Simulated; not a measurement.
**Meshes and cutoff for the phonons of MgO (P6_3mc)**

Aim: how dense must the meshes and how high the cutoff be for the phonons of MgO (P6_3mc)?

Calculated with an electronic-structure code; DFT PBEsol, scalar-relativistic, plane waves, PAW; PAW set soft_1.

### Step 1. The structure

The structure is hexagonal, space group P6_3mc (No. 186). Conventional cell: a = 3.305 Å, b = 3.305 Å, c = 5.013 Å, α = 90.00°, β = 90.00°, γ = 120.00°. Nearest to Mg lie 4 O at 1.98 to 1.99 Å. Nearest to O lie 4 Mg at 1.98 to 1.99 Å. Farther neighbours and most contacts between anions are not listed.

Coordinates:

```cif
data_structure
_symmetry_space_group_name_H-M 'P 1'
_symmetry_Int_Tables_number 1
_cell_length_a 3.3048
_cell_length_b 3.3048
_cell_length_c 5.0134
_cell_angle_alpha 90.000
_cell_angle_beta 90.000
_cell_angle_gamma 120.000
_cell_volume 47.42
loop_
_atom_site_label
_atom_site_type_symbol
_atom_site_fract_x
_atom_site_fract_y
_atom_site_fract_z
_atom_site_occupancy
Mg1 Mg 0.33333 0.66667 0.00341 1
Mg2 Mg 0.66667 0.33333 0.50341 1
O3 O 0.33333 0.66667 0.40119 1
O4 O 0.66667 0.33333 0.90119 1
```

### Step 2. Tight relaxation

Phonons need a cell at rest on their own settings, so the relaxation is repeated with tight tolerances on forces and stress, using the mesh and the filling of the phonon run that follows.

File input.yaml:

```yaml
crystal:
  lattice:
    - [3.3047862489, 0.0, 0.0]
    - [-1.6523931245, 2.8620288456, 0.0]
    - [0.0, 0.0, 5.0133672488]
  atoms:
    - { symbol: Mg, position: [0.3333333333, 0.6666666667, 0.0034136906] }
    - { symbol: Mg, position: [0.6666666667, 0.3333333333, 0.5034136906] }
    - { symbol: O, position: [0.3333333333, 0.6666666667, 0.4011863094] }
    - { symbol: O, position: [0.6666666667, 0.3333333333, 0.9011863094] }
kpoints:
  mp_grid: { grid: [9, 9, 6] }
hamiltonian:
  xc: pbesol
  pseudopotentials: { kind: paw, paw: { folder: soft_1 }, xc_functional: pbe }
scf:
  occupations: { method: fixed }
output:
  forces: true
  stress: true
  eigenvalues: true
  write_density: true
  write_potential: true
  elf: true
  volumetric_format: npy
relax:
  adjacent_minimum: "off"
  f_tol: 0.001
  max_steps: 60
  cell: { stress_tol: 0.01 }
```

Command:

```
> dft run input.yaml --threads 4 --pin off --max-ram 16384MiB --backend cpu --events-out ev --progress --plain --runs-dir out
```

Numbers of over 12 decimals in the logs are rounded to 6 here.

Output:

```text
Engine: dft, aarch64-unknown-linux-gnu
Pseudopotentials: kind: paw
Pseudopotential: Mg, paw, valence charge 10, recommended cutoff 420 eV (normal), soft_1/Mg.paw
Pseudopotential: O, paw, valence charge 6, recommended cutoff 420 eV (normal), soft_1/O.paw
Functional definition: PBEsol
  exchange = pbesol_x
  correlation = pbesol_c
Crystal: 4 atoms, lattice volume = 47.418 Å³
[...]
cell:  # Å, volume = 47.4386 Å³
    - [3.303269, 2.8854267926191586e-11, 0]
    - [-1.651634, 2.860715, 0]
    - [0, 0, 5.020118]
  atoms:
    - { symbol: Mg, position: [0.333333, 0.666667, 0.00370982] }
    - { symbol: Mg, position: [0.666667, 0.333333, 0.503710] }
    - { symbol: O, position: [0.333333, 0.666667, 0.400890] }
    - { symbol: O, position: [0.666667, 0.333333, 0.900890] }
[key lines of the parts left out:]
SCF converged after 6 iterations
Free energy (F): -4951.282411 eV
Fermi energy:    4.806008 eV
P = ⅓ Tr σ = -0.0000 GPa (-0.000 kbar)
```

Elapsed: 9.6 s, on 4 threads of Arm Neoverse V1, shared host; peak memory 0.37 GiB; 35 s of CPU time.

The steps of the relaxation:

| step | energy less that of the first step (eV) | largest force component (eV/Å) | pressure (GPa) | volume (Å³) |
| --- | --- | --- | --- | --- |
| 1 | 0.0000 | 0.0012 | 0.01 | 47.42 |
| 2 | 0.0000 | 0.0015 | 0.01 | 47.42 |
| 3 | 0.0000 | 0.0011 | 0.00 | 47.43 |
| 4 | 0.0000 | 0.0006 | -0.01 | 47.44 |
| 5 | 0.0000 | 0.0000 | 0.00 | 47.43 |
| 6* | 0.0000 | 0.0000 | 0.00 | 47.43 |
| 7 | 0.0000 | 0.0000 | 0.00 | 47.44 |
| 8* | 0.0000 | 0.0001 | 0.00 | 47.44 |

Relaxation steps marked * repeat the geometry before them on a plane-wave basis chosen anew for their cell, so energy and pressure can jump there.

Forces are held to the 12 operations that the run works with; a distortion that breaks them can't arise in this run.

| conventional cell, symmetrised | before | after | change |
| --- | --- | --- | --- |
| a (Å) | 3.305 | 3.303 | -0.0 % |
| b (Å) | 3.305 | 3.303 | -0.0 % |
| c (Å) | 5.013 | 5.020 | +0.1 % |
| volume (Å³/atom) | 11.85 | 11.86 | +0.0 % |

Final coordinates:

```xyz
4
Lattice="3.3033 0.0000 0.0000 -1.6516 2.8607 0.0000 0.0000 0.0000 5.0201" Properties=species:S:1:pos:R:3 pbc="T T T"
Mg    0.0000    1.9071    0.0186
Mg    1.6516    0.9536    2.5287
O     0.0000    1.9071    2.0125
O     1.6516    0.9536    4.5226
```

Numbers from this step:

```
pressure           : -4.76e-6 GPa
gap on the k-mesh  : 3.360 eV
volume per atom    : 11.86 Å³
direct gap on mesh : 3.360 eV
```

Valence density in the ac plane at fractional y = 0.333, with atoms of Mg and O within 0.2 Å of it. It is the smooth field of the valence electrons, not physical close to the nuclei.

Values in e/Å³, 21 rows by 14 columns, each cell a mean:
```
 0  0  0  0  0  0  1  2  4  6  5  3  1  1
 0  0  0  0  0  0  1  3  5  8  7  4  2  1
 0  0  0  0  0  0  1  2  5  7  6  3  1  1
 0  0  0  0  0  0  1  1  3  4  3  2  1  0
 0  0  0  0  0  0  0  1  1  1  1  1  0  0
 0  0  0  0  0  0  0  0  0  1  1  0  0  0
 0  0  0  0  0  0  0  0  0  0  0  0  0  0
 0  0  0  0  0  0  0  0  1  2  1  1  0  0
 0  0  0  0  0  0  0  1  6 11  9  3  1  0
 0  0  0  0  0  0  0  4 13 24 19  8  1  0
 0  0  0  0  0  0  0  4 13 23 19  8  1  0
 0  0  0  0  0  0  0  2  6 12 10  4  1  0
 0  0  0  0  0  0  0  0  1  2  2  1  0  0
 0  0  0  0  0  0  0  0  0  0  0  0  0  0
 0  0  0  0  0  0  0  0  0  0  0  0  0  0
 0  0  0  0  0  0  0  0  0  0  0  0  0  0
 0  0  0  0  0  0  0  0  0  0  0  0  0  0
 0  0  0  0  0  0  0  0  0  0  0  0  0  0
 0  0  0  0  0  0  0  0  0  0  0  0  0  0
 0  0  0  0  0  0  0  0  1  1  1  1  0  0
 0  0  0  0  0  0  1  1  2  2  2  1  1  0
```
Columns run along a (3.3 Å), rows up along c (5.0 Å). Atoms in or near the plane, at fractional coordinates: Mg at (0.67, 0.50), O at (0.67, 0.90).

ELF in the ac plane at fractional y = 0.333, with atoms of Mg and O within 0.2 Å of it. It is the smooth field of the valence electrons, not physical close to the nuclei.

Ten even steps from '_' (0.01) to '@' (0.83):
```
--________..++%%@@@@%%####@@@@@@%%
++..______::**@@@@@@**====##@@@@%%
++::______--**@@@@@@**--==##@@@@%%
++::______--**%%@@@@%%####%%@@@@%%
++::______--**%%@@@@@@@@@@@@@@@@##
--..______::==##%%@@@@@@@@@@@@%%**
::________..::==**##%%%%%%%%##**==
____________....::::::::::::::::..
__________________________________
__....::....______..::----::..____
__::--==--::____..--==----==::____
..==++**++--..__::==::....----..__
::**####**++..__::--::....----..__
--####%%##**::__..----..::----..__
++##%%%%####==____--==----==::__..
++##%%%%####==..__..::----::____::
++########**++::________________--
++********++==::______________..--
--==++++++==--..______________..::
::----==--::....________________..
__..........__________....________
________________..::::----::....__
______________..--==++****++==::..
____________..==**##%%%%%%%%##++--
..__________::**%%@@@@@@@@@@@@##++
::________..==##@@@@@@@@@@@@@@@@##
```
Columns run along a (3.3 Å), rows up along c (5.0 Å). Atoms in or near the plane, at fractional coordinates: Mg at (0.67, 0.50), O at (0.67, 0.90).

Electrostatic potential energy in the ac plane at fractional y = 0.333, with atoms of Mg and O within 0.2 Å of it. With pseudopotentials it is smooth inside the atoms' cores, unlike the true potential.

Ten even steps from '0' (-66 eV) to '9' (10 eV):
```
99989999854445699
99999999754334589
99999999754334589
99999999854444699
99999999975556899
99999999998778999
99999999999999999
99999999999889999
99999999987778899
99999999864345789
99999998741002579
99999998510000368
99999998510000268
99999998620000378
99999998741002589
99999999875446789
99999999988778899
99999999999899999
99999999999999999
99999999999999999
99999999999999999
99999999999999999
99999999999999999
99999999999999999
99888999998889999
99888999976556899
```
Columns run along a (3.3 Å; values clipped at the 3rd and 97th percentile), rows up along c (5.0 Å). Atoms in or near the plane, at fractional coordinates: Mg at (0.67, 0.50), O at (0.67, 0.90).

The largest force component left is 0.050 meV/Å and the pressure is 0.000 GPa, within the tolerances set. The cell now holds 11.86 Å³/atom.

### Step 3. Response at finite wavevector

Stability and thermal properties need the whole zone. Linear response on a 3×3×2 q mesh gives force constants as far as a supercell of that size would, and the tensors from the zone-centre run are typed in so that the long-range dipole term is interpolated apart.

File input.yaml:

```yaml
crystal:
  lattice:
    - [3.3032685815, 0.0, 0.0]
    - [-1.6516342908, 2.8607145071, 0.0]
    - [0.0, 0.0, 5.0201178045]
  atoms:
    - { symbol: Mg, position: [0.3333333333, 0.6666666667, 0.0037098154] }
    - { symbol: Mg, position: [0.6666666667, 0.3333333333, 0.5037098154] }
    - { symbol: O, position: [0.3333333333, 0.6666666667, 0.4008901846] }
    - { symbol: O, position: [0.6666666667, 0.3333333333, 0.9008901846] }
kpoints:
  mp_grid: { grid: [9, 9, 6] }
hamiltonian:
  xc: pbesol
  pseudopotentials: { kind: paw, paw: { folder: soft_1 }, xc_functional: pbe }
scf:
  occupations: { method: fixed }
output:
  eigenvalues: true
phonons:
  method: dfpt
  qmesh: [3, 3, 2]
  temperatures: { t_max: 1000, t_step: 50 }
  qpath:
    path:
      - [[0.0, 0.0, 0.0], [0.5, 0.0, 0.0], [0.33333333, 0.33333333, 0.0], [0.0, 0.0, 0.0], [0.0, 0.0, 0.5], [0.5, 0.0, 0.5], [0.33333333, 0.33333333, 0.5], [0.0, 0.0, 0.5]]
      - [[0.5, 0.0, 0.5], [0.5, 0.0, 0.0]]
      - [[0.33333333, 0.33333333, 0.5], [0.33333333, 0.33333333, 0.0]]
    npoints: 10
  non_analytic_term:
    high_frequency_dielectric_tensor: [[3.0254, 0.0, 0.0], [0.0, 3.0254, 0.0], [0.0, 0.0, 3.1358]]
    born_effective_charges:
      - { species: Mg, tensor: [[1.7972, 0.0, 0.0], [0.0, 1.7972, 0.0], [0.0, 0.0, 1.9044]] }
      - { species: Mg, tensor: [[1.7972, 0.0, 0.0], [0.0, 1.7972, 0.0], [0.0, 0.0, 1.9044]] }
      - { species: O, tensor: [[-1.7972, 0.0, 0.0], [0.0, -1.7972, 0.0], [0.0, 0.0, -1.9044]] }
      - { species: O, tensor: [[-1.7972, 0.0, 0.0], [0.0, -1.7972, 0.0], [0.0, 0.0, -1.9044]] }
    source: "zone-centre run at this cell"
```

Output:

```text
Warning: phonons: the dynamical matrix that this run interpolates holds no multipole term above the dipole-dipole one, and a site of this crystal is no centre of inversion, so its interpolated transverse optical and acoustic branches and sound speeds can stay off near Gamma, and the density of states and the thermodynamics with them. What a run solves at a wave vector of phonons.qpoints, Gamma apart, where the deck admits one, is free of this, and under fd what a larger phonons.supercell samples
[...]
Crystal: 4 atoms, lattice volume = 47.439 Å³
Basis set: ecut = 420 eV, 929 PW (Γ), exchange–correlation on 48×48×72 points (8 copies of the dense FFT grid, shifted against one another)
Bands: 20, of which v1, the nominal top of the filled ones, is band 16 counted from 1 (15 counted from 0)
Symmetry: 12 space group operations
k-points: 48 of 486 (time reversal used)
[...]
SCF iter   1: F=—  HF=-4951.596447 eV  |F-HF|=—  |Δ(HF+E_count)|=         —  Δρ=6.73e-2  dr2=1.65e0  ethr=3.10e-3  ⟨swp⟩=4.6  Hψ=4351  notcnv=0  defer=96
[...]
SCF iter  10: F=-4951.282411 eV  HF=-4951.282411 eV  |F-HF|=1.82e-12  |Δ(HF+E_count)|=  7.28e-11  Δρ=8.35e-8  dr2=2.99e-12  ethr=1.00e-12  ⟨swp⟩=7.3  Hψ=5299  notcnv=0
SCF 1 converged in 10 iterations: F = -4951.282411 eV  dr2 = 2.99e-12
[...]
NSCF: frozen V_eff on 48 k-points
[...]
DFPT response loops at q = (0, 0, 0) (fractional): preconditioner auto → Resta (q_TF=auto, 2.555 Å⁻¹)  ε∞=4.2 (no band partly filled); β = 1.00, the filter's whole step (`scf.mixing.beta` (0.50) is not read by the response loops at its default; to damp them type it under 1.00, their step now; it binds the ground state too); Broyden in place of MSR1
[...]
SCF converged after 10 iterations
Free energy (F): -4951.282411 eV
[...]
Internal energy: -4951.282411 eV  (E = F + TS)
E sigma→0 (E₀):  -4951.282411 eV
Fermi energy:    4.806007 eV
[...]
--- Band table (eV; the first three rows and the last of 48) ---
  k-point 0: bands = [... 12 lower, 4.0805, 4.4054, 4.4054, 4.8060, 8.1656, 13.2006, 14.9574, 18.8469]
  k-point 1: bands = [... 12 lower, 4.1014, 4.3827, 4.3827, 4.4088, 8.6103, 12.7066, 15.4750, 18.8619]
  k-point 2: bands = [... 12 lower, 4.1592, 4.1592, 4.3213, 4.3213, 9.5718, 11.7540, 16.5303, 18.9867]
  k-point 47: bands = [... 12 lower, 2.7066, 2.7066, 4.4315, 4.4315, 13.1397, 13.1397, 14.5967, 14.5967]
--- Phonons (Γ-DFPT): 4 representative perturbations + reference (Σ response iterations 14) ---
  ASR residual: 7.984e-5 → 0.000e0 eV/Å²; symmetrization residual: 2.363e-6 eV/Å²
  ASR residual per site (eV/Å²): 3.29e-5 3.29e-5 7.98e-5 7.98e-5
  Γ frequencies (cm⁻¹): 0.00 0.00 0.00 190.84 190.84 429.97 431.17 516.87 516.87 517.10 519.75 519.75
--- Phonons (arbitrary-q DFPT): 6 irreducible q on the 3×3×2 mesh ---
  q = [0.0000, 0.0000, 0.0000] (star 1, of the zone-centre solve; hermiticity 4.09e-7, symmetrization 8.02e-11): -0.00 0.00 0.00 190.84 190.84 429.97 431.17 516.87 516.87 517.10 519.75 519.75
  q = [0.0000, 0.0000, -0.5000] (star 1, 4 solved perturbations in 404 linear systems a pass and spin channel, the states on 140 of 486 k-point pairs; hermiticity 2.64e-7, symmetrization 1.01e-9): 137.03 137.03 137.03 137.03 251.31 251.31 518.07 518.07 518.07 518.07 617.28 617.28
  q = [0.0000, 0.3333, 0.0000] (star 6, 12 solved perturbations on 270 of 486 k-point pairs; hermiticity 5.85e-7, symmetrization 8.63e-8): 125.27 180.34 255.42 294.41 353.99 399.70 446.88 478.69 513.33 522.86 529.19 632.64
[...]
sum rule: each row above includes the acoustic sum rule's correction from the zone centre's row sums; it moved no ω² by more than (1.16 cm⁻¹)²
  mesh force constants: q→R imaginary residual 0.00e0; ASR residual 7.984e-5 → 0.000e0 eV/Å²; symmetrization residual 1.066e-14 eV/Å²
  interpolated dispersion: 94 rows × 12 modes
  density of states and harmonic sums: on the 21×21×12 q-mesh, interpolated from the force constants of a 3×3×2 supercell (with the dipole–dipole term of supplied tensors)
  largest difference from the sums on the solved wave vectors: F 3.00e-2 eV, S 4.45e-5 and C_V 1.41e-5 eV/K
  zero-point energy: 0.293010 eV/cell   skipped modes (ω ≤ 0): 3   left out of the sums: 4.72e-5 of the cell's modes: C_V's classical limit lies that fraction below 3 k_B per atom; for a crystal, a wire or a layer, F and S can be off by more, and a phonons.interpolated_qmesh denser along its periods is the remedy for the sampling
```

Run time: 2.9 min. Hardware: 4 threads; peak memory 0.87 GiB; 12 min of CPU time.

This step gave:

```
sum-rule residual before enforcement                    : 7.98e-5 eV/Å²
lowest frequency on the path                            : 0 cm⁻¹
point group                                             : 6mm
highest frequency on the path or at a solved wavevector : 706.9 cm⁻¹
highest optical mode at the zone centre (no LO-TO term) : 519.8 cm⁻¹
lowest optical zone-centre mode                         : 190.8 cm⁻¹
lowest mode on the q mesh (acoustic modes at Γ apart)   : 125.3 cm⁻¹
```

Frequencies (cm⁻¹) solved at each irreducible wavevector; negative means imaginary. Frequencies by wavevector, by row:

| q in reciprocal lattice units | star | mode 1 | mode 2 | mode 3 | mode 4 | mode 10 | mode 11 | mode 12 |
| --- | --- | --- | --- | --- | --- | --- | --- | --- |
| 0 0 0 | 1 | 0 | 0 | 0 | 190.8 | 517.1 | 519.8 | 519.8 |
| 0 0 -0.5 | 1 | 137 | 137 | 137 | 137 | 518.1 | 617.3 | 617.3 |
| 0 0.3333 0 | 6 | 125.3 | 180.3 | 255.4 | 294.4 | 522.9 | 529.2 | 632.6 |
| 0 0.3333 -0.5 | 6 | 177.1 | 177.1 | 204.7 | 204.7 | 518 | 592.4 | 592.4 |
| 0.3333 0.3333 0 | 2 | 260.4 | 280.9 | 280.9 | 365 | 515.1 | 530.1 | 547.7 |
| 0.3333 0.3333 -0.5 | 2 | 142.8 | 142.8 | 331.3 | 331.3 | 513.5 | 539.2 | 539.2 |

Interpolated from a 3×3×2 q mesh, with the LO-TO term (at Γ the limit along the path; where Γ stands inside the path, tables give the limit on arrival). The phonon branches at the labelled points (cm⁻¹):

| point | branch 1 | branch 2 | branch 3 | branch 4 | branch 9 | branch 10 | branch 11 | branch 12 |
| --- | --- | --- | --- | --- | --- | --- | --- | --- |
| Γ | 0 | 0 | 0 | 191 | 517 | 517 | 520 | 707 |
| halfway | 103 | 137 | 229 | 231 | 516 | 522 | 531 | 664 |
| M | 144 | 234 | 283 | 328 | 508 | 524 | 546 | 558 |
| halfway | 202 | 247 | 310 | 332 | 518 | 521 | 538 | 551 |
| K | 260 | 281 | 281 | 365 | 515 | 515 | 530 | 548 |
| halfway | 144 | 157 | 244 | 264 | 521 | 524 | 529 | 648 |
| Γ | 0 | 0 | 0 | 191 | 517 | 517 | 520 | 707 |
| halfway | 75 | 75 | 128 | 177 | 519 | 519 | 564 | 649 |
| A | 137 | 137 | 137 | 137 | 518 | 518 | 617 | 617 |
| halfway | 182 | 182 | 184 | 184 | 518 | 518 | 612 | 612 |
| L | 172 | 172 | 224 | 224 | 517 | 517 | 541 | 541 |
| halfway | 154 | 154 | 278 | 278 | 522 | 522 | 538 | 538 |
| H | 143 | 143 | 331 | 331 | 514 | 514 | 539 | 539 |
| halfway | 173 | 173 | 217 | 217 | 521 | 521 | 603 | 603 |
| A | 137 | 137 | 137 | 137 | 518 | 518 | 617 | 617 |
| jump to L | 172 | 172 | 224 | 224 | 517 | 517 | 541 | 541 |
| halfway | 171 | 188 | 251 | 267 | 511 | 522 | 545 | 550 |
| M | 144 | 234 | 283 | 328 | 508 | 524 | 546 | 558 |
| jump to H | 143 | 143 | 331 | 331 | 514 | 514 | 539 | 539 |
| halfway | 205 | 205 | 284 | 369 | 515 | 515 | 533 | 545 |
| K | 260 | 281 | 281 | 365 | 515 | 515 | 530 | 548 |

Symmetry leaves 6 wavevectors to solve. The lowest mode among them, the acoustic zeros apart, lies at q = (0, 0.333, 0) and is real, 125 cm⁻¹.

### Step 4. Another q mesh, k-mesh 10×10×6, q mesh 2×2×1

The q mesh is changed to 2×2×1, to see how far the force constants must reach; the k mesh is 10×10×6, against 9×9×6 in the base run, so that the q mesh divides it.

Edit input.yaml of step 3 so:

```diff
@@ -11,3 +11,3 @@
 kpoints:
-  mp_grid: { grid: [9, 9, 6] }
+  mp_grid: { grid: [10, 10, 6] }
 hamiltonian:
@@ -21,3 +21,3 @@
   method: dfpt
-  qmesh: [3, 3, 2]
+  qmesh: [2, 2, 1]
   temperatures: { t_max: 1000, t_step: 50 }
```

Output:

```text
[...]
Crystal: 4 atoms, lattice volume = 47.439 Å³
Basis set: ecut = 420 eV, 929 PW (Γ), exchange–correlation on 48×48×72 points (8 copies of the dense FFT grid, shifted against one another)
Bands: 20, of which v1, the nominal top of the filled ones, is band 16 counted from 1 (15 counted from 0)
Symmetry: 12 space group operations
k-points: 56 of 600 (time reversal used)
[...]
SCF iter   1: F=—  HF=-4951.596434 eV  |F-HF|=—  |Δ(HF+E_count)|=         —  Δρ=6.73e-2  dr2=1.65e0  ethr=3.10e-3  ⟨swp⟩=4.7  Hψ=5071  notcnv=0  defer=112
[...]
SCF iter  10: F=-4951.282398 eV  HF=-4951.282398 eV  |F-HF|=9.09e-13  |Δ(HF+E_count)|=  6.73e-11  Δρ=8.21e-8  dr2=2.86e-12  ethr=1.00e-12  ⟨swp⟩=7.3  Hψ=6205  notcnv=0
SCF 1 converged in 10 iterations: F = -4951.282398 eV  dr2 = 2.86e-12
[...]
SCF converged after 10 iterations
Free energy (F): -4951.282398 eV
[...]
Internal energy: -4951.282398 eV  (E = F + TS)
E sigma→0 (E₀):  -4951.282398 eV
Fermi energy:    4.806002 eV
[...]
--- Band table (eV; the first three rows and the last of 56) ---
  k-point 0: bands = [... 12 lower, 4.0805, 4.4054, 4.4054, 4.8060, 8.1656, 13.2006, 14.9574, 18.8469]
  k-point 1: bands = [... 12 lower, 4.1014, 4.3827, 4.3827, 4.4088, 8.6103, 12.7066, 15.4750, 18.8619]
  k-point 2: bands = [... 12 lower, 4.1592, 4.1592, 4.3213, 4.3213, 9.5718, 11.7540, 16.5303, 18.9867]
  k-point 55: bands = [... 12 lower, 2.8321, 2.8321, 4.4178, 4.4178, 13.0053, 13.0053, 14.7349, 14.7349]
[...]
ASR residual: 7.695e-5 → 0.000e0 eV/Å²; symmetrization residual: 1.931e-6 eV/Å²
  ASR residual per site (eV/Å²): 3.31e-5 3.31e-5 7.70e-5 7.70e-5
[...]
--- Phonons (arbitrary-q DFPT): 2 irreducible q on the 2×2×1 mesh ---
[...]
interpolated dispersion: 94 rows × 12 modes
[...]
```

The job ended after 35 s (4 threads; peak memory 0.67 GiB).

This step gave:

```yaml
sum_rule_residual_before_enforcement: 7.70e-5 eV/Å²
lowest_mode_on_the_q_mesh_acoustic_modes_at_gamma_apart: 143.8 cm⁻¹
highest_frequency_at_a_solved_wavevector_no_lo_to_term_at_gamma: 557.5 cm⁻¹
```

Frequencies (cm⁻¹) solved at each irreducible wavevector; negative means imaginary. Frequencies by wavevector, by row:

| q in reciprocal lattice units | star | mode 1 | mode 2 | mode 3 | mode 4 | mode 10 | mode 11 | mode 12 |
| --- | --- | --- | --- | --- | --- | --- | --- | --- |
| 0 0 0 | 1 | 0 | 0 | 0 | 190.8 | 517.1 | 519.8 | 519.8 |
| 0 -0.5 0 | 3 | 143.8 | 234.2 | 273.3 | 328 | 524 | 542.2 | 557.5 |

[end of part 1 of 4]

[Logs are printed without paths, hosts, clocks, repeated set-up lines and the standing remarks that a program may print on its own settings, such as how far it seeks lower states.]

[Hosts, paths, dates, database ids (printed as entryN), source tags and the programs' standing remarks are cut or masked in the printed files.]
